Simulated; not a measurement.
Computed results, one entry a study.

## TiSe2 (model structure) sheet: optical absorption

The cell holds 3 atoms: 2 Se and 1 Ti. Its edges and angles: a = 3.540 Å, b = 3.540 Å, c = 18.100 Å, α = 90.0°, β = 90.0°, γ = 60.0°. All Te replaced by Se in a single layer of TiTe2. Vacuum lies along c.

```
Se Ti
1.0
     3.54022    0.00000    0.00000
     1.77011    3.06592    0.00000
     0.00000    0.00000   18.10000
Se Ti
2 1
Direct
  0.00000 0.00000 0.58550
  0.66667 0.66667 0.41450
  0.33333 0.33333 0.50000
```

- method: DFT, PBE, plane-wave PAW, default files, scalar-relativistic, independent-particle optical response without local fields (and 2 further levels or steps)
- program: unnamed code
- settings of one run: response mesh 21×21×1, line width 0.1 eV, carrier damping 0.03 eV, cutoff 420 eV, Fermi-Dirac occupations, smearing width 0.1 eV, geometry relaxed
- cost: 3 runs, 57 s in all on 4 threads of AMD EPYC 7R13 (Zen 3), shared host (the runs of this entry)
- notes: Values taken over the cell’s volume include its vacuum. The program’s warnings: optics band completion and optics on partly filled bands. The Fermi-Dirac width of 0.1 eV acts as an electron temperature of 1200 K in the carriers’ term. The carriers’ damping of 0.03 eV is typed, not computed; it shapes the response at the lowest energies. The run has no spin polarisation; magnetic order or correlation, untested here, could change the spectrum.
- gap on the path: 0 eV
- strongest absorbance peak: 1.18 eV
- peak absorbance: 18.4 %

At this level (PBE, independent particles) the TiSe2 sheet is metallic or nearly so and absorbs 3.2 % of green light at normal incidence. In the base run the highest peak of the absorbance, the carriers’ rise at the lowest energies apart, is 18.4 % of normally incident light, at 1.18 eV (E ∥ x, up to 12 eV).

[Logs are printed without paths, hosts, clocks, repeated set-up lines and the standing remarks that a program may print on its own settings, such as how far it seeks lower states.]

[Hosts, paths, dates, database ids (printed as entryN), source tags and the programs' standing remarks are cut or masked in the printed files.]
